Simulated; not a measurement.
# V_C (site 2) in SiC (P6_3mc): charge-transition levels and formation energies, part 2 of 2

Charge states of V_C (site 2) in SiC (P6_3mc), set against the band edges. Model: a cell of 108 host atoms with 1 C taken out.

Place-levels on r2SCAN runs: charge-transition levels and formation energies with image-charge correction and potential alignment at the atomic sites; PAW set soft_1.

So far. Step 3 (Placing the levels, r2SCAN): Under r2SCAN the gap is 2.37 eV, (+2/+1) 1.22, (+1/0) 1.51, (0/−1) 2.32, (−1/−2) 2.36 eV.

**4. Effect of the sampling**

The relaxations' own energies give the levels at their sampling, for comparison.

levels.relax_mesh.yaml

```yaml
host:
  run: host.relax.run
states: [qm2.relax.run, qm2_M2.relax.run, qm1_M1.relax.run, q0.relax.run, q0_M2.relax.run, qp1_M1.relax.run, qp2.relax.run, qp2_M2.relax.run]
chemical_potentials:
  C:
    energy: -251.553391
    dataset: "<sha256 of the dataset>"
```

Run with:

```
$ dft place-levels levels.relax_mesh.yaml -- --threads 8 --pin off --max-ram 15073MiB
```

Numbers of over 12 decimals in the logs are rounded to 6 here.

Log:

```text
(+2/+1) 1.025 eV above the valence edge, 1.353 eV under the conduction edge
(+1/0) 1.384 eV above the valence edge, 0.994 eV under the conduction edge
(0/-1) 2.152 eV above the valence edge, 0.226 eV under the conduction edge
(-1/-2) 2.281 eV above the valence edge, 0.097 eV under the conduction edge
formation energy of charge +2: +2.909 eV with the Fermi level at the valence edge
formation energy of charge +1: +3.934 eV with the Fermi level at the valence edge
formation energy of charge 0: +5.318 eV with the Fermi level at the valence edge
formation energy of charge -1: +7.470 eV with the Fermi level at the valence edge
formation energy of charge -2: +9.751 eV with the Fermi level at the valence edge
  edges by r2scan, gap 2.378 eV; the host is sampled to repeats of 16.00 Å
[... the lines on each state left out ...]
```

Run time: 0.52 s. Hardware: 8 threads of Arm Neoverse N1, shared host.

Levels between neighbouring charges, in eV above the valence top:

|  | gap (eV) | (+2/+1) | (+1/0) | (0/−1) | (−1/−2) |
| --- | --- | --- | --- | --- | --- |
| one point at (¼, ¼, ¼) | 2.38 | 1.03 | 1.38 | 2.15 | 2.28 |
| a 2×2×2 shifted mesh | 2.37 | 1.22 | 1.51 | 2.32 | 2.36 |

Going from one point at (¼, ¼, ¼) to a 2×2×2 shifted mesh moves the levels that carry no band-filling term by up to 0.20 eV and formation energies against the elements by up to 0.44 eV.

**5. Levels against the band edges, PBEsol**

PBEsol on the same structure is run to see how far the result rests on the functional, though not on the errors that semilocal functionals share.

qm2.pbesol/input.yaml

```yaml
crystal:
  checkpoint: "../qm2.relax.run"
  host: checkpoint
total_charge: -2
basis:
  ecutwfc: 420
  xc_grid: 2
hamiltonian:
  xc: pbesol
  pseudopotentials: { kind: paw, paw: { folder: soft_1 }, xc_functional: pbe }
kpoints:
  mp_grid: { grid: [2, 2, 2], shift: [0.5, 0.5, 0.5] }
scf:
  occupations: { method: fermi_dirac, width: 0.01 }
  max_iter: 80
output:
  forces: true
  eigenvalues: true
  charged_corrections:
    epsilon: [7.09, 7.09, 7.35]
    static_epsilon: [10.43, 10.43, 10.95]
    defect_position: [0.666667, 0.666667, 0.374367]
  eigenstates: { localisation: true }
  populations: true
checkpoint:
  write: "../qm2.pbesol.run"
  compress: false
  write_wavefunctions: false
  write_every: 100000
```

Wall time 2.1 min (8 threads); peak memory 6.2 GiB.

levels.pbesol.yaml

```yaml
host:
  run: host.pbesol.run
  levels_from: { run: edges.pbesol.run }
states: [qm2.pbesol.run, qm2_M2.pbesol.run, qm1_M1.pbesol.run, q0.pbesol.run, q0_M2.pbesol.run, qp1_M1.pbesol.run, qp2.pbesol.run, qp2_M2.pbesol.run]
geometry_from:
  qm2.pbesol.run: qm2.relax.run
  qm2_M2.pbesol.run: qm2_M2.relax.run
  qm1_M1.pbesol.run: qm1_M1.relax.run
  q0.pbesol.run: q0.relax.run
  q0_M2.pbesol.run: q0_M2.relax.run
  qp1_M1.pbesol.run: qp1_M1.relax.run
  qp2.pbesol.run: qp2.relax.run
  qp2_M2.pbesol.run: qp2_M2.relax.run
  host.pbesol.run: host.relax.run
chemical_potentials:
  C:
    energy: -246.668769
    dataset: "<sha256 of the dataset>"
```

Run with:

```
$ dft place-levels levels.pbesol.yaml -- --threads 8 --pin off --max-ram 15073MiB
```

Log:

```text
(+2/+1) 1.062 eV above the valence edge, 0.837 eV under the conduction edge
(+1/0) 1.211 eV above the valence edge, 0.688 eV under the conduction edge
(0/-1) 2.084 eV above the valence edge, in the conduction band
(-1/-2) 2.151 eV above the valence edge, in the conduction band
formation energy of charge +2: +2.194 eV with the Fermi level at the valence edge
formation energy of charge +1: +3.256 eV with the Fermi level at the valence edge
formation energy of charge 0: +4.467 eV with the Fermi level at the valence edge
formation energy of charge -1: +6.552 eV with the Fermi level at the valence edge
formation energy of charge -2: +8.703 eV with the Fermi level at the valence edge
  edges by pbesol of host.levels_from (edges.pbesol.run), its mesh sampled to repeats of 30.22 Å (the valence edge +0.076 eV and the conduction edge -0.222 eV from those of the host's own run), gap 1.899 eV; the host is sampled to repeats of 18.47 Å
[... the lines on each state left out ...]
```

It took 1.1 s on 8 threads.

Under PBEsol the gap is 1.90 eV, (+2/+1) 1.06, (+1/0) 1.21, (0/−1) 2.08 (outside the gap), (−1/−2) 2.15 (outside the gap) eV.

**6. Cost and result**

Levels between neighbouring charges, in eV above each run's own valence top:

|  | gap (eV) | (+2/+1) | (+1/0) | (0/−1) | (−1/−2) | CPU time a state at this stage (restarts are quicker than cold starts) |
| --- | --- | --- | --- | --- | --- | --- |
| r2SCAN, 2×2×2 shifted mesh | 2.37 | 1.22 | 1.51 | 2.32 | 2.36 | 51 min |
| PBEsol on r2SCAN structures, 2×2×2 shifted mesh | 1.90 | 1.06 | 1.21 | 2.08 | 2.15 | 30 min |

**7. Results**

```json
{"gap of the host": "2.37 eV (r2SCAN)", "level (plus 2/plus 1)": "1.22 eV above the valence top", "level (plus 1/0)": "1.51 eV above the valence top", "level (0/minus 1)": "2.32 eV above the valence top", "level (minus 1/minus 2)": "2.36 eV above the valence top", "lowest of the charges placed, just above the valence top (0.02 eV)": "+2", "lowest of the charges placed, just below the conduction bottom (0.02 eV)": "−1", "lowest formation energy at mid-gap of the charges run, elemental references": "4.84 eV"}
```

**Reading.** Of the charges placed (−2, −1, 0, +1 and +2), the lowest changes at 1.22 eV (+2/+1), 1.51 eV (+1/0) and 2.32 eV (0/−1) above the valence top, in a gap of 2.37 eV. (0/−1) lies nearer to a band edge than the share of the finite-size correction in it (0.24 eV), and that correction holds for a localised charge alone. (0/−1) and (−1/−2) lie 0.05 and 0.01 eV from a band edge, less than the doubt on such levels. Charges above +2 were not placed, so these runs say nothing of levels that involve them. States placed: +2 at 0 μB and 2 μB; +1 at 1 μB; 0 at 0 μB and 2 μB; −1 at 1 μB; −2 at 0 μB and 2 μB. Other spin states or structures, where not listed, weren't placed. Going from one point at (¼, ¼, ¼) to a 2×2×2 shifted mesh moves the levels that carry no band-filling term by up to 0.20 eV and formation energies against the elements by up to 0.44 eV. The program doubts the alignment of potentials for at least one state, a sign that the cell is small. Keep in mind: r2SCAN makes the gap too small and tends to spread out bound carriers; force components of up to 0.24 eV/Å remain in a run at the final settings.

Calculation against experiment:

| quantity | measured | PBEsol | r2SCAN |
| --- | --- | --- | --- |
| band gap (least gap of the host) (eV) | 3.03 | 1.90 (-1.13 eV) | 2.37 (-0.66 eV) |

Measured values from arxiv:1806.04908 (2018).

How well it matches: For the band gap, of the levels listed nearest comes r2SCAN (-0.66 eV, a clear miss) and farthest PBEsol (-1.13 eV, a clear miss). Local and semilocal functionals usually give gaps below the measured ones. Zero-point and thermal motion shift the measured gap.

[Logs are printed without paths, hosts, clocks, repeated set-up lines and the standing remarks that a program may print on its own settings, such as how far it seeks lower states.]

[Hosts, paths, dates, database ids (printed as entryN), source tags and the programs' standing remarks are cut or masked in the printed files.]

[Where a table of states has a column of steps, it counts the stored structures, which are thinned; the runs took as many ionic steps or more.]

[A defect's name tells the site on which it was built; relaxed atoms can leave that site.]

[For some hosts the program warned that the k-mesh of the response run may be too coarse for force constants and the static dielectric constant; such warnings are not shown here.]
